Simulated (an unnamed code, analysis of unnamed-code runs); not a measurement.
**Preparing AlN (P6_3mc) as a host crystal**

Aim: the runs on the perfect crystal AlN (P6_3mc) that a defect calculation needs first.

Program: the unnamed code. Level of theory: plane-wave PAW DFT, LDA; relaxation of the host's cell and atoms, in the first sound run; inputs show where later runs differ. Results are calculated unless marked as measured.

## 1. Starting point

Symmetry: P6_3mc, No. 186, hexagonal system. Conventional cell: a = 3.114 Å, b = 3.114 Å, c = 4.984 Å, α = 90.00°, β = 90.00°, γ = 120.00°. Nearest to Al lie 4 N at 1.89 to 1.90 Å. N has 4 Al at 1.89 to 1.90 Å nearest. Farther neighbours and most contacts between anions are not listed.

## 2. Host cell relaxation

Lattice and positions are set free, within the symmetry that the program keeps.

cell/input.yaml reads:

```yaml
crystal:
  lattice:
    - [3.113816, 0.0, 0.0]
    - [-1.556908, 2.6966437, 0.0]
    - [0.0, 0.0, 4.9835286]
  atoms:
    - { symbol: Al, position: [0.66666667, 0.33333333, 0.4969995] }
    - { symbol: Al, position: [0.33333333, 0.66666667, 0.9969995] }
    - { symbol: "N", position: [0.33333333, 0.66666667, 0.3790005] }
    - { symbol: "N", position: [0.66666667, 0.33333333, 0.8790005] }
basis:
  ecutwfc: 420
  xc_grid: 2
hamiltonian:
  xc: lda
kpoints:
  mp_grid: { grid: [10, 10, 6] }
scf:
  occupations: { method: fixed }
  max_iter: 100
relax:
  f_tol: 0.005
  max_steps: 60
  cell: {}
output:
  forces: true
  stress: true
checkpoint:
  write: "../cell.run"
  compress: false
  write_wavefunctions: false
  write_every: 100000
```

The run is started by

```console
$ dft run input.yaml --threads 4 --pin off --max-ram 7536MiB --backend cpu --events-out ev --progress --plain --runs-dir out
```

Numbers of over 12 decimals in the logs are rounded to 6 here.

The log of the run:

```text
[... repeated set-up lines and file paths are left out, and long positions are rounded to six places ...]
Engine: dft, aarch64-unknown-linux-gnu
Pseudopotentials: kind: paw
Pseudopotential: Al, paw, valence charge 3, recommended cutoff 420 eV (normal), Al.paw
Pseudopotential: N, paw, valence charge 5, recommended cutoff 420 eV (normal), N.paw
Functional definition: SPW92
  exchange = slater_x
  correlation = pw_c
Crystal: 4 atoms, lattice volume = 41.846 Å³
Basis set: ecut = 420 eV, 809 PW (Γ), exchange–correlation on 48×48×72 points (8 copies of the dense FFT grid, shifted against one another)
Bands: 12, of which v1, the nominal top of the filled ones, is band 8 counted from 1 (7 counted from 0)
Symmetry: 12 space group operations
Space group: P63mc (ITA 186), of the structure as read, at distance tolerance 3.5e-5 Å
k-points: 56 of 600 (time reversal used)
Non-local potential: Al, projectors of the file, l = 0: 2, l = 1: 2, l = 2: 1
Non-local potential: N, projectors of the file, l = 0: 2, l = 1: 2, l = 2: 1
PAW form: soft (Blöchl's): semilocal exchange-correlation on the pseudo side does not see the compensation charge
PAW frozen core: Al, regenerated for the run's functional, and the local potential with it (the file was generated under x = pbe(κ = 0.804, μ = 0.219515), c = pbe(β = 0.066725))
PAW frozen core: N, regenerated for the run's functional, and the local potential with it (the file was generated under x = pbe(κ = 0.804, μ = 0.219515), c = pbe(β = 0.066725))
PAW one-centre angular grid: Al, 110 points (default); XC on 64 Gauss nodes
PAW one-centre angular grid: N, 110 points (default); XC on 64 Gauss nodes
Initial density: superposition of atomic densities (neutral atoms: chi_scale 0, normalization atom), corrected by the library's trained network
Initial wavefunctions: pseudopotential atomic-orbital guess
Functional: x = slater, c = lda
SCF iter   1: F=—  HF=-1779.711425 eV  |F-HF|=—  |Δ(HF+E_count)|=         —  Δρ=9.30e-3  dr2=4.17e-2  ethr=1.77e-3  ⟨swp⟩=5.0  Hψ=3743  notcnv=0  defer=100
preconditioner: auto → none  [insulator: Δε(μ)=4.123 eV  Ē_g=12.887 eV  n_scr=2 (ndim 8)  ℏωp=23.0 eV  f_vac=0.000  ε∞_Penn≈4.2]
SCF iter   2: F=—  HF=-1779.700723 eV  |F-HF|=—  |Δ(HF+E_count)|=   1.07e-2  Δρ=5.08e-3  dr2=6.20e-3  ethr=2.61e-4  ⟨swp⟩=2.6  Hψ=1589  notcnv=0  defer=112
SCF iter   3: F=—  HF=-1779.698719 eV  |F-HF|=—  |Δ(HF+E_count)|=   2.00e-3  Δρ=1.48e-3  dr2=3.91e-4  ethr=3.88e-5  ⟨swp⟩=2.1  Hψ=1127  notcnv=0  defer=112
SCF iter   4: F=—  HF=-1779.698533 eV  |F-HF|=—  |Δ(HF+E_count)|=   1.86e-4  Δρ=1.16e-4  dr2=2.27e-6  ethr=2.44e-6  ⟨swp⟩=2.6  Hψ=1161  notcnv=0  defer=112
SCF iter   5: F=—  HF=-1779.698532 eV  |F-HF|=—  |Δ(HF+E_count)|=   9.80e-7  Δρ=6.71e-6  dr2=7.15e-9  ethr=1.42e-8  ⟨swp⟩=2.1  Hψ=1120  notcnv=0  defer=4
SCF iter   6: F=-1779.698532 eV  HF=-1779.698532 eV  |F-HF|=6.00e-11  |Δ(HF+E_count)|=   1.53e-9  Δρ=7.42e-7  dr2=1.28e-10  ethr=4.47e-11  ⟨swp⟩=1.4  Hψ=2016  notcnv=0
SCF 1 converged in 6 iterations: F = -1779.698532 eV  dr2 = 1.28e-10
  greatest PAW one-centre occupation: 0.780 electrons in one spin orbital (limit 2), on the N atom at site 3 (counted from 0), in its partial waves of l = 0
relax step   1: F+E_penalty+E_count = -1779.69853179 eV  Δ(F+E_penalty+E_count) = +0.000e0 eV  max|allowed force component| = 1.133e-2 eV/Å  Δτ_max = 0.0000 Å  P = -4.888 GPa  Ω = 41.846 Å³  (6 SCF iters, dr2 threshold 1.00e-7 eV, accepted)
[... the SCF cycles and remarks between the steps are left out from here to the last step ...]
relax step   2: F+E_penalty+E_count = -1779.71219215 eV  Δ(F+E_penalty+E_count) = -1.366e-2 eV  max|allowed force component| = 4.982e-3 eV/Å  Δτ_max = 0.0002 Å  P = -2.418 GPa  Ω = 41.341 Å³  energy of the carried Pulay correction = +2.089e-3 eV  (5 SCF iters, dr2 threshold 4.00e-7 eV, accepted)
relax step   3: F+E_penalty+E_count = -1779.71778179 eV  Δ(F+E_penalty+E_count) = -5.590e-3 eV  max|allowed force component| = 1.927e-3 eV/Å  Δτ_max = 0.0000 Å  P = +0.078 GPa  Ω = 40.857 Å³  energy of the carried Pulay correction = +4.112e-3 eV  (5 SCF iters, dr2 threshold 4.00e-7 eV, accepted)
relax step   4: F+E_penalty+E_count = -1779.71772333 eV  Δ(F+E_penalty+E_count) = +5.846e-5 eV  max|allowed force component| = 1.051e-3 eV/Å  Δτ_max = 0.0000 Å  P = -0.001 GPa  Ω = 40.872 Å³  energy of the carried Pulay correction = +4.050e-3 eV  (4 SCF iters, dr2 threshold 1.54e-8 eV, accepted)
relax step   5: F+E_penalty+E_count = -1779.71419697 eV  Δ(F+E_penalty+E_count) = +3.526e-3 eV  max|allowed force component| = 1.042e-3 eV/Å  Δτ_max = 0.0000 Å  P = -0.152 GPa  Ω = 40.872 Å³  stress off target by 1.55e-1 GPa  SCF on the basis re-selected at this cell (its energy is not comparable with the rows above)  (5 SCF iters)
relax step   6: F+E_penalty+E_count = -1779.71432953 eV  Δ(F+E_penalty+E_count) = -1.326e-4 eV  max|allowed force component| = 6.390e-3 eV/Å  Δτ_max = 0.0004 Å  P = -0.002 GPa  Ω = 40.842 Å³  energy of the carried Pulay correction = +1.219e-4 eV  (4 SCF iters, dr2 threshold 5.97e-8 eV, accepted)
relax step   7: F+E_penalty+E_count = -1779.71433061 eV  Δ(F+E_penalty+E_count) = -1.082e-6 eV  max|allowed force component| = 7.900e-5 eV/Å  Δτ_max = 0.0003 Å  P = -0.002 GPa  Ω = 40.843 Å³  energy of the carried Pulay correction = +1.195e-4 eV  (4 SCF iters, dr2 threshold 2.55e-9 eV, accepted)
iter 1 solved again at ethr=3.55e-9 eV; its pass at ethr=3.10e-3 eV (dr2=5.68e-7 eV) is discarded
SCF iter   1: F=—  HF=-1779.714267 eV  |F-HF|=—  |Δ(HF+E_count)|=         —  Δρ=3.47e-6  dr2=1.56e-9  ethr=3.55e-9  ⟨swp⟩=3.1  Hψ=5799  notcnv=0  defer=112
SCF iter   2: F=—  HF=-1779.714267 eV  |F-HF|=—  |Δ(HF+E_count)|=  3.82e-10  Δρ=1.69e-6  dr2=2.04e-10  ethr=9.75e-12  ⟨swp⟩=2.0  Hψ=1073  notcnv=0  defer=112
SCF iter   3: F=—  HF=-1779.714267 eV  |F-HF|=—  |Δ(HF+E_count)|=  5.57e-11  Δρ=8.28e-7  dr2=5.03e-11  ethr=1.00e-12  ⟨swp⟩=4.0  Hψ=2239  notcnv=0
SCF iter   4: F=-1779.714267 eV  HF=-1779.714267 eV  |F-HF|=2.27e-13  |Δ(HF+E_count)|=  3.09e-11  Δρ=3.93e-8  dr2=2.01e-13  ethr=1.00e-12  ⟨swp⟩=4.0  Hψ=2050  notcnv=0
SCF 8 converged in 4 iterations: F = -1779.714267 eV  dr2 = 2.01e-13
relax step   8: F+E_penalty+E_count = -1779.71426721 eV  Δ(F+E_penalty+E_count) = +6.340e-5 eV  max|allowed force component| = 9.799e-5 eV/Å  Δτ_max = 0.0000 Å  P = -0.004 GPa  Ω = 40.843 Å³  stress off target by 5.13e-3 GPa  SCF on the basis re-selected at this cell (its energy is not comparable with the rows above)  (4 SCF iters)
basis re-selected at this cell: Δ(F+E_penalty+E_count) = +6.340e-5 eV, ΔP = -0.002 GPa vs the last step (what re-selecting the basis moved, of the pressure what is left beyond the Pulay correction that the steps carried, after the strain that the cell walked [...]
SCF converged after 4 iterations
Free energy (F): -1779.714267 eV
Harris-Foulkes:  -1779.714267 eV  (|F-HF|=2.27e-13)
Internal energy: -1779.714267 eV  (E = F + TS)
E sigma→0 (E₀):  -1779.714267 eV
Fermi energy:    7.101905 eV
--- Per-component energies (eV) ---
  E_band       = 29.472048
  E_kinetic    = 319.537648
  E_local      = -445.261196  (includes V_loc(G=0)·N_el)
  E_nonlocal   = 115.278059
  E_hartree    = 152.625684
  E_xc         = -201.677577
  E_vxc        = -215.783254  (∫ρ·V_xc dr)
  E_paw        = -1124.219371  (= ΣΔE_a)
  E_vpaw       = -49.550765  (= ΣTr[D̂ρ^β])
  E_aug_tail   = 0.000182  (compensation charges beyond the density's cutoff)
  E_ewald      = -596.269217
  E_core_change = 0.271521  (= ΣΔE_core)
  E_smearing   = -0.000000  (= −TS)
  E_closure    = -0.000000  (closes the sum)
  Σ components = -1779.714267   (vs F -1779.714267, Δ=0.00e0)
--- Forces (eV/Å), atoms counted from 1 ---
  atom   1  Al     0.00000000     0.00000000     0.00009800
  atom   2  Al    -0.00000000    -0.00000000     0.00009800
  atom   3  N     -0.00000000     0.00000000    -0.00009797
  atom   4  N      0.00000000    -0.00000000    -0.00009797
  max |Σ_I F_I| component: 6.15e-8 eV/Å
--- Stress (GPa, compression-positive) ---
       -0.004037       0.000000      -0.000000
       -0.000000      -0.004037       0.000000
       -0.000000       0.000000      -0.005128
  P = ⅓ Tr σ = -0.0044 GPa (-0.044 kbar)
--- Relaxed structure (6 steps of the walk, 6 accepted, 2 SCFs on fresh bases) ---
  F+E_penalty+E_count = -1779.71426721 eV   max|allowed force component| = 9.799e-5 eV/Å   (the final SCF, on the basis selected at the relaxed cell)
  cell:  # Å, volume = 40.8429 Å³
    - [3.088771, 4.6342236025361455e-19, -6.468721298290963e-18]
    - [-1.544386, 2.674954, 3.2343606491454835e-18]
    - [-1.03529103666978e-17, 0, 4.943271]
  atoms:
    - { symbol: Al, position: [0.666667, 0.333333, 0.497008] }
    - { symbol: Al, position: [0.333333, 0.666667, 0.997008] }
    - { symbol: N, position: [0.333333, 0.666667, 0.378992] }
    - { symbol: N, position: [0.666667, 0.333333, 0.878992] }
```

Run time: 5.5 s. Hardware: 4 threads of Arm Neoverse V1, shared host; peak memory 0.34 GiB.

Step by step:

| step | energy less that of the first step (eV) | largest force component (eV/Å) | pressure (GPa) | volume (Å³) |
| --- | --- | --- | --- | --- |
| 1 | 0.0000 | 0.0113 | -4.89 | 41.85 |
| 2 | -0.0137 | 0.0050 | -2.42 | 41.34 |
| 3 | -0.0193 | 0.0019 | 0.08 | 40.86 |
| 4 | -0.0192 | 0.0011 | 0.00 | 40.87 |
| 5 | -0.0157 | 0.0010 | -0.15 | 40.87 |
| 6 | -0.0158 | 0.0064 | 0.00 | 40.84 |
| 7 | -0.0158 | 0.0001 | 0.00 | 40.84 |
| 8* | -0.0157 | 0.0001 | 0.00 | 40.84 |

Relaxation steps marked * repeat the geometry before them on a plane-wave basis chosen anew for their cell, so energy and pressure can jump there. The log counts 2 steps on a newly chosen plane-wave basis, not all of them marked here; energy and pressure can jump at such steps.

Forces are held to the 12 operations that the run works with; a distortion that breaks them can't arise in this run.

| conventional cell, symmetrised | before | after | change |
| --- | --- | --- | --- |
| a (Å) | 3.114 | 3.089 | -0.8 % |
| b (Å) | 3.114 | 3.089 | -0.8 % |
| c (Å) | 4.984 | 4.943 | -0.8 % |
| volume (Å³/atom) | 10.46 | 10.21 | -2.4 % |

The relaxed structure:

```
Al N
1.0
     3.08877    0.00000    0.00000
    -1.54439    2.67495    0.00000
     0.00000    0.00000    4.94327
Al N
2 2
Cartesian
  1.5444 0.8917 2.4568
  0.0000 1.7833 4.9285
  0.0000 1.7833 1.8735
  1.5444 0.8917 4.3451
```

This step gave:

| Item | Value |
| --- | --- |
| pressure | -0.004401 GPa |

The relaxation ends with a largest force component of 9.8e-5 eV/Å and a pressure of 0.00 GPa.

## 3. Primitive cell on a dense mesh

A dense mesh gives the host's converged energy, against which the supercell's sampling is tested.

This step: plane-wave PAW DFT, LDA; single point of the host's primitive cell on a dense mesh (unnamed code).

dense/input.yaml reads:

```yaml
crystal:
  lattice:
    - [3.0887711409, 0.0, 0.0]
    - [-1.5443855704, 2.6749542745, 0.0]
    - [0.0, 0.0, 4.9432714517]
  atoms:
    - { symbol: Al, position: [0.6666666667, 0.3333333333, 0.4970075495] }
    - { symbol: Al, position: [0.3333333333, 0.6666666667, 0.9970075495] }
    - { symbol: "N", position: [0.3333333333, 0.6666666667, 0.3789924505] }
    - { symbol: "N", position: [0.6666666667, 0.3333333333, 0.8789924505] }
basis:
  ecutwfc: 420
  xc_grid: 2
hamiltonian:
  xc: lda
kpoints:
  mp_grid: { grid: [10, 10, 6] }
scf:
  occupations: { method: fermi_dirac, width: 0.01 }
  max_iter: 80
```

The log of the run:

```text
[...]
Crystal: 4 atoms, lattice volume = 40.843 Å³
Basis set: ecut = 420 eV, 785 PW (Γ), exchange–correlation on 48×48×72 points (8 copies of the dense FFT grid, shifted against one another)
Bands: 12, of which v1, the nominal top of the filled ones, is band 8 counted from 1 (7 counted from 0)
Symmetry: 12 space group operations
[...]
k-points: 56 of 600 (time reversal used)
[...]
SCF iter   1: F=—  HF=-1779.727153 eV  |F-HF|=—  |Δ(HF+E_count)|=         —  Δρ=9.42e-3  dr2=4.12e-2  ethr=1.77e-3  ⟨swp⟩=6.3  Hψ=4664  notcnv=0
[...]
SCF iter   6: F=-1779.714267 eV  HF=-1779.714267 eV  |F-HF|=1.07e-11  |Δ(HF+E_count)|=   2.37e-9  Δρ=5.74e-7  dr2=7.23e-11  ethr=4.95e-11  ⟨swp⟩=1.0  Hψ=1893  notcnv=0
SCF 1 converged in 6 iterations: F = -1779.714267 eV  dr2 = 7.23e-11
[...]
SCF converged after 6 iterations
Free energy (F): -1779.714267 eV
[...]
Internal energy: -1779.714267 eV  (E = F + TS)
E sigma→0 (E₀):  -1779.714267 eV
Fermi energy:    9.310207 eV
[...]
```

It took 1.3 s on 4 threads; peak memory 0.3 GiB.

The column dr2 measures how far the density is from self-consistency, as an energy; F and HF (Harris–Foulkes) agree once it is small.

(Continued in part 2 of 3.)

[Logs are printed without paths, hosts, clocks, repeated set-up lines and the standing remarks that a program may print on its own settings, such as how far it seeks lower states.]

[Hosts, paths, dates, database ids (printed as entryN), source tags and the programs' standing remarks are cut or masked in the printed files.]

[Runs of the host that timed out are not shown.]

[For some hosts the program warned that the k-mesh of the response run may be too coarse for force constants and the static dielectric constant; such warnings are not always shown.]
